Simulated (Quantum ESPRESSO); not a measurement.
# The valence band of TiS2 as photoemission sees it, part 10 of 11

Aim: the valence spectrum of TiS2 from He I to hard X-rays, and which orbitals make each feature.

Quantum ESPRESSO 7.5; DFT, PBE, plane waves, ultrasoft GBRV pseudopotentials, scalar-relativistic (the session's first sound run).

So far. Step 9 (With a Hubbard U: bands): At this level the gap is 0.65 eV on the path. Step 9 (With a Hubbard U: bands): The path shows an indirect gap of 0.65 eV (valence top at Γ, conduction bottom at L). The least direct gap is 1.03 eV.

## 11. Other settings: levels for the DOS

Level of this step: DFT, PBE, plane waves, ultrasoft GBRV pseudopotentials, scalar-relativistic; changed: ecutwfc = 30, degauss = 0.00735 (Quantum ESPRESSO).

The levels for the density of states are solved on the fixed potential, without another SCF cycle.

Input file nscf.in:

```
&control
  calculation = 'nscf'
  prefix = 'pes'
  outdir = './tmp'
  pseudo_dir = './pp'
  verbosity = 'high'
/
&system
  ibrav = 0
  nat = 9
  ntyp = 2
  ecutwfc = 30.0
  ecutrho = 150.0
  occupations = 'smearing'
  nbnd = 58
  smearing = 'fd'
  degauss = 0.00735
/
&electrons
  conv_thr = 5.4e-08
  mixing_beta = 0.5
  electron_maxstep = 120
  diago_full_acc = .true.
/
ATOMIC_SPECIES
Ti 47.8670 ti_pbe_v1.4.uspp.F.UPF
S 32.0600 s_pbe_v1.4.uspp.F.UPF
CELL_PARAMETERS angstrom
 3.425741693 0.000000000 0.000000000
 -1.712870846 2.966779333 0.000000000
 0.000000000 0.000000000 18.051764491
ATOMIC_POSITIONS crystal
Ti 0.333333333 0.666666667 0.163140890
Ti 0.333333333 0.666666667 0.837081630
Ti 0.333333333 0.666666667 0.499787610
S 0.000000000 0.000000000 0.422094390
S 0.000000000 0.000000000 0.085594680
S 0.000000000 0.000000000 0.759283810
S 0.666666667 0.333333333 0.240879460
S 0.666666667 0.333333333 0.914682480
S 0.666666667 0.333333333 0.577455040
K_POINTS automatic
18 18 4 0 0 0
```

Started as:

```bash
$ OMP_NUM_THREADS=1 mpirun -n 4 pw.x -nk 4 -in nscf.in > nscf.out
```

The log of the run:

```text
[banner, memory and clock lines left out]
Program PWSCF v.7.5 starts

          URL

     Atomic positions and unit cell read from directory:
     ./tmp/pes.save/

     Message from routine setup:
     using ibrav=0 with symmetry is DISCOURAGED, use correct ibrav instead

     G-vector sticks info

     bravais-lattice index     =            0
     lattice parameter (alat)  =       6.4737  a.u.
     unit-cell volume          =    1238.1011 (a.u.)^3
     number of atoms/cell      =            9
     number of atomic types    =            2
     number of electrons       =        72.00
     number of Kohn-Sham states=           58
     kinetic-energy cutoff     =      30.0000  Ry
     charge density cutoff     =     150.0000  Ry
     Exchange-correlation=  SLA  PW   PBX  PBC
                           (   1   4   3   4   0   0   0)

     celldm(1)=   6.473714  celldm(2)=   0.000000  celldm(3)=   0.000000
     celldm(4)=   0.000000  celldm(5)=   0.000000  celldm(6)=   0.000000

     crystal axes: (cart. coord. in units of alat)
               a(1) = (   1.000000   0.000000   0.000000 )
               a(2) = (  -0.500000   0.866025   0.000000 )
               a(3) = (   0.000000   0.000000   5.269447 )

     reciprocal axes: (cart. coord. in units 2 pi/alat)
               b(1) = (  1.000000  0.577350 -0.000000 )
               b(2) = (  0.000000  1.154701  0.000000 )
               b(3) = (  0.000000 -0.000000  0.189773 )

     PseudoPot. # 1 for Ti read from file:
     ./pp/ti_pbe_v1.4.uspp.F.UPF
     Pseudo is Ultrasoft + core correction, Zval = 12.0
     Generated by new atomic code, or converted to UPF format
     Using radial grid of  851 points,  6 beta functions with:
                l(1) =   0
                l(2) =   0
                l(3) =   1
                l(4) =   1
                l(5) =   2
                l(6) =   2
     Q(r) pseudized with  6 coefficients,  rinner =    1.000   1.000   1.000
                                                       1.000   1.000

     PseudoPot. # 2 for S  read from file:
     ./pp/s_pbe_v1.4.uspp.F.UPF
     Pseudo is Ultrasoft + core correction, Zval =  6.0
     Generated by new atomic code, or converted to UPF format
     Using radial grid of  907 points,  6 beta functions with:
                l(1) =   0
                l(2) =   0
                l(3) =   1
                l(4) =   1
                l(5) =   2
                l(6) =   2
     Q(r) pseudized with  8 coefficients,  rinner =    1.300   1.300   1.300
                                                       1.300   1.300

     atomic species   valence    mass     pseudopotential
     Ti               12.00    47.86700     Ti( 1.00)
     S                 6.00    32.06000     S ( 1.00)

      6 Sym. Ops. (no inversion) found

                                    s                        frac. trans.

      isym =  1     identity

 cryst.   s( 1) = (     1          0          0      )
                  (     0          1          0      )
                  (     0          0          1      )

 cart.    s( 1) = (  1.0000000  0.0000000  0.0000000 )
                  (  0.0000000  1.0000000  0.0000000 )
                  (  0.0000000  0.0000000  1.0000000 )

      isym =  2     120 deg rotation - cryst. axis [0,0,1]

 cryst.   s( 2) = (     0          1          0      )
                  (    -1         -1          0      )
                  (     0          0          1      )

 cart.    s( 2) = ( -0.5000000 -0.8660254  0.0000000 )
                  (  0.8660254 -0.5000000  0.0000000 )
                  (  0.0000000  0.0000000  1.0000000 )

      isym =  3     120 deg rotation - cryst. axis [0,0,-1]

 cryst.   s( 3) = (    -1         -1          0      )
                  (     1          0          0      )
                  (     0          0          1      )

 cart.    s( 3) = ( -0.5000000  0.8660254  0.0000000 )
                  ( -0.8660254 -0.5000000  0.0000000 )
                  (  0.0000000  0.0000000  1.0000000 )

      isym =  4     inv. 180 deg rotation - cart. axis [1,0,0]

 cryst.   s( 4) = (    -1          0          0      )
                  (     1          1          0      )
                  (     0          0          1      )

 cart.    s( 4) = ( -1.0000000  0.0000000  0.0000000 )
                  (  0.0000000  1.0000000  0.0000000 )
                  (  0.0000000  0.0000000  1.0000000 )

      isym =  5     inv. 180 deg rotation - cryst. axis [0,1,0]

 cryst.   s( 5) = (     1          1          0      )
                  (     0         -1          0      )
                  (     0          0          1      )

 cart.    s( 5) = (  0.5000000  0.8660254  0.0000000 )
                  (  0.8660254 -0.5000000  0.0000000 )
                  (  0.0000000  0.0000000  1.0000000 )

      isym =  6     inv. 180 deg rotation - cryst. axis [1,1,0]

 cryst.   s( 6) = (     0         -1          0      )
                  (    -1          0          0      )
                  (     0          0          1      )

 cart.    s( 6) = (  0.5000000 -0.8660254  0.0000000 )
                  ( -0.8660254 -0.5000000  0.0000000 )
                  (  0.0000000  0.0000000  1.0000000 )

   Cartesian axes

     site n.     atom                  positions (alat units)
         1        Ti     tau(   1) = (  -0.0000000   0.5773503   0.8596623  )
         2        Ti     tau(   2) = (  -0.0000000   0.5773503   4.4109573  )
         3        Ti     tau(   3) = (  -0.0000000   0.5773503   2.6336044  )
         4        S      tau(   4) = (   0.0000000   0.0000000   2.2242040  )
         5        S      tau(   5) = (   0.0000000   0.0000000   0.4510366  )
         6        S      tau(   6) = (   0.0000000   0.0000000   4.0010058  )
         7        S      tau(   7) = (   0.5000000   0.2886751   1.2693016  )
         8        S      tau(   8) = (   0.5000000   0.2886751   4.8198709  )
         9        S      tau(   9) = (   0.5000000   0.2886751   3.0428688  )

   Crystallographic axes

     site n.     atom                  positions (cryst. coord.)
         1        Ti     tau(   1) = (  0.3333333  0.6666667  0.1631409  )
         2        Ti     tau(   2) = (  0.3333333  0.6666667  0.8370816  )
         3        Ti     tau(   3) = (  0.3333333  0.6666667  0.4997876  )
         4        S      tau(   4) = (  0.0000000  0.0000000  0.4220944  )
         5        S      tau(   5) = (  0.0000000  0.0000000  0.0855947  )
         6        S      tau(   6) = (  0.0000000  0.0000000  0.7592838  )
         7        S      tau(   7) = (  0.6666667  0.3333333  0.2408795  )
         8        S      tau(   8) = (  0.6666667  0.3333333  0.9146825  )
         9        S      tau(   9) = (  0.6666667  0.3333333  0.5774550  )

[...]
Computing kpt #:    33  of    35 on this pool

     Computing kpt #:    34  of    35 on this pool

     Computing kpt #:    35  of    35 on this pool

     ethr =  7.50E-11,  avg # of iterations = 61.9

     End of band structure calculation

          k = 0.0000 0.0000 0.0000 (  3491 PWs)   bands (ev):

   -50.7140 -50.7104 -50.7089 -26.9440 -26.9404 -26.9393 -26.8966 -26.8966
   -26.8934 -26.8934 -26.8922 -26.8922  -6.6777  -6.5551  -6.5345  -5.4117
    -5.3714  -5.1706   1.9193   2.5408   2.6200   4.1200   4.1200   4.1343
     4.1343   4.1365   4.1365   5.2662   5.3516   6.5737   6.9010   6.9010
     6.9174   6.9174   6.9702   6.9702   7.4122   7.4122   7.4126   7.4126
     7.4198   7.4198   7.9338   8.3272   8.3579  10.5422  10.5422  10.6461
    10.6461  10.6644  10.6644  13.1225  13.2570  13.2905  13.5096  14.5895
    14.6377  16.5067

     occupation numbers
     1.0000   1.0000   1.0000   1.0000   1.0000   1.0000   1.0000   1.0000
     1.0000   1.0000   1.0000   1.0000   1.0000   1.0000   1.0000   1.0000
     1.0000   1.0000   1.0000   1.0000   1.0000   1.0000   1.0000   1.0000
     1.0000   1.0000   1.0000   1.0000   1.0000   0.9589   0.4693   0.4693
     0.4288   0.4288   0.3068   0.3068   0.0053   0.0053   0.0053   0.0053
     0.0049   0.0049   0.0000   0.0000   0.0000   0.0000   0.0000   0.0000
     0.0000   0.0000   0.0000   0.0000   0.0000   0.0000   0.0000   0.0000
     0.0000   0.0000

          k = 0.0000 0.0000 0.0474 (  3461 PWs)   bands (ev):

   -50.7139 -50.7103 -50.7087 -26.9440 -26.9404 -26.9393 -26.8966 -26.8966
   -26.8934 -26.8934 -26.8922 -26.8922  -6.6688  -6.5914  -6.5057  -5.4534
[...]
14.9657  16.3736

     occupation numbers
[...]
0.0000   0.0000

          k = 0.0000 0.0000-0.0949 (  3432 PWs)   bands (ev):

[...]
15.1227  16.2647

     occupation numbers
[...]
0.0000   0.0000

          k = 0.0000 0.0642 0.0000 (  3455 PWs)   bands (ev):

[...]
14.7823  16.3078

     occupation numbers
[...]
0.0000   0.0000

          k = 0.0000 0.0642 0.0474 (  3457 PWs)   bands (ev):

[...]
15.1119  16.2352

     occupation numbers
[...]
0.0000   0.0000

          k = 0.0000 0.0642-0.0949 (  3460 PWs)   bands (ev):

[...]
15.2589  16.2171

     occupation numbers
[...]
0.0000   0.0000

          k = 0.0000 0.1283 0.0000 (  3453 PWs)   bands (ev):

[...]
15.1806  15.9951

     occupation numbers
[...]
0.0000   0.0000

          k = 0.0000 0.1283 0.0474 (  3456 PWs)   bands (ev):

[...]
occupation numbers
[...]
k = 0.0000 0.1283-0.0949 (  3458 PWs)   bands (ev):

[...]
occupation numbers
[...]
k = 0.0000 0.1925 0.0000 (  3454 PWs)   bands (ev):

[...]
occupation numbers
[...]
k = 0.0000 0.1925 0.0474 (  3458 PWs)   bands (ev):

[...]
occupation numbers
[...]
k = 0.0000 0.1925-0.0949 (  3448 PWs)   bands (ev):

[...]
occupation numbers
[...]
k = 0.0000 0.2566 0.0000 (  3444 PWs)   bands (ev):

[...]
occupation numbers
[...]
k = 0.0000 0.2566 0.0474 (  3451 PWs)   bands (ev):

[...]
occupation numbers
[...]
k = 0.0000 0.2566-0.0949 (  3444 PWs)   bands (ev):

[...]
occupation numbers
[...]
k = 0.0000 0.3208 0.0000 (  3442 PWs)   bands (ev):

[...]
occupation numbers
[...]
k = 0.0000 0.3208 0.0474 (  3444 PWs)   bands (ev):

[...]
k = 0.0000 0.3208-0.0949 (  3452 PWs)   bands (ev):

[...]
k = 0.0000 0.3849 0.0000 (  3430 PWs)   bands (ev):

[...]
k = 0.0000 0.3849 0.0474 (  3429 PWs)   bands (ev):

[...]
k = 0.0000 0.3849-0.0949 (  3440 PWs)   bands (ev):

[...]
k = 0.0000 0.4491 0.0000 (  3438 PWs)   bands (ev):

[...]
k = 0.0000 0.4491 0.0474 (  3432 PWs)   bands (ev):

[...]
k = 0.0000 0.4491-0.0949 (  3444 PWs)   bands (ev):

[...]
k = 0.0000 0.5132-0.0949 (  3438 PWs)   bands (ev):

[...]
k = 0.0000-0.5774 0.0000 (  3432 PWs)   bands (ev):

[...]
k = 0.0000-0.5774 0.0474 (  3450 PWs)   bands (ev):

[...]
k = 0.0000-0.5774-0.0949 (  3428 PWs)   bands (ev):

[...]
k = 0.0556 0.0962-0.0949 (  3460 PWs)   bands (ev):

[...]
k = 0.0556 0.1604-0.0949 (  3454 PWs)   bands (ev):

[...]
k = 0.0556 0.2245-0.0949 (  3464 PWs)   bands (ev):

[...]
k = 0.0556 0.2887-0.0949 (  3452 PWs)   bands (ev):

[...]
k = 0.0556 0.3528-0.0949 (  3430 PWs)   bands (ev):

[...]
k = 0.0556 0.4170-0.0949 (  3432 PWs)   bands (ev):

[...]
k = 0.0556 0.4811-0.0949 (  3426 PWs)   bands (ev):

[...]
k = 0.0556 0.5453-0.0949 (  3440 PWs)   bands (ev):

[...]
k = 0.1111 0.1925-0.0949 (  3458 PWs)   bands (ev):

[...]
k = 0.1111 0.2566-0.0949 (  3448 PWs)   bands (ev):

[...]
k = 0.1111 0.3208 0.0474 (  3442 PWs)   bands (ev):

[...]
k = 0.1111 0.3208-0.0949 (  3440 PWs)   bands (ev):

[...]
k = 0.1111 0.3849 0.0000 (  3420 PWs)   bands (ev):

[...]
k = 0.1111 0.3849 0.0474 (  3429 PWs)   bands (ev):

[...]
occupation numbers
[...]
k = 0.1111 0.3849-0.0949 (  3430 PWs)   bands (ev):

[...]
occupation numbers
[...]
k = 0.1111 0.4491 0.0000 (  3423 PWs)   bands (ev):

[...]
occupation numbers
[...]
k = 0.1111 0.4491 0.0474 (  3423 PWs)   bands (ev):

[...]
occupation numbers
[...]
k = 0.1111 0.4491-0.0949 (  3416 PWs)   bands (ev):

[...]
15.1112  15.4023

     occupation numbers
[...]
0.0000   0.0000

          k = 0.1111 0.5132 0.0000 (  3428 PWs)   bands (ev):

[...]
14.5515  15.2675

     occupation numbers
[...]
0.0000   0.0000

          k = 0.1111 0.5132 0.0474 (  3430 PWs)   bands (ev):

[...]
14.7469  15.2675

     occupation numbers
[...]
0.0000   0.0000

          k = 0.1111 0.5132-0.0949 (  3430 PWs)   bands (ev):

[...]
14.8030  15.2291

     occupation numbers
[...]
1.0000   1.0000   1.0000   1.0000   1.0000   1.0000   1.0000   1.0000
     1.0000   1.0000   1.0000   1.0000   0.0067   0.0021   0.0009   0.0000
     0.0000   0.0000   0.0000   0.0000   0.0000   0.0000   0.0000   0.0000
     0.0000   0.0000   0.0000   0.0000   0.0000   0.0000   0.0000   0.0000
     0.0000   0.0000

          k = 0.1111 0.5774 0.0000 (  3444 PWs)   bands (ev):

   -50.7021 -50.6984 -50.6969 -27.0157 -27.0125 -27.0113 -26.9342 -26.9310
   -26.9297 -26.9187 -26.9151 -26.9139  -5.1102  -5.0912  -5.0498  -4.9601
    -4.9023  -4.9011   1.8619   1.8750   1.9164   2.7811   2.8282   3.0942
     4.1229   4.1364   4.1420   4.1603   4.1631   4.1780   4.7322   4.8408
     4.9852   5.0046   5.1952   5.244
```

Elapsed: 3 min, on 4 MPI ranks of Arm Neoverse V1, shared host; 12 min of CPU time.

The run finished with changed settings (ecutwfc = 30 and degauss = 0.00735); it serves as a test.

(Continued in part 11 of 11.)

[Logs are printed without paths, hosts, clocks, repeated set-up lines and the standing remarks that a program may print on its own settings, such as how far it seeks lower states.]

[Hosts, paths, dates, database ids (printed as entryN), source tags and the programs' standing remarks are cut or masked in the printed files.]

[Maps of the electrostatic potential energy from the unnamed code leave out the sawtooth potential of an applied field or a dipole correction, so their vacuum need not be flat; work functions include it.]

[Peak lists hold at most the 14 tallest peaks of each spectrum; further lines can be left out.]
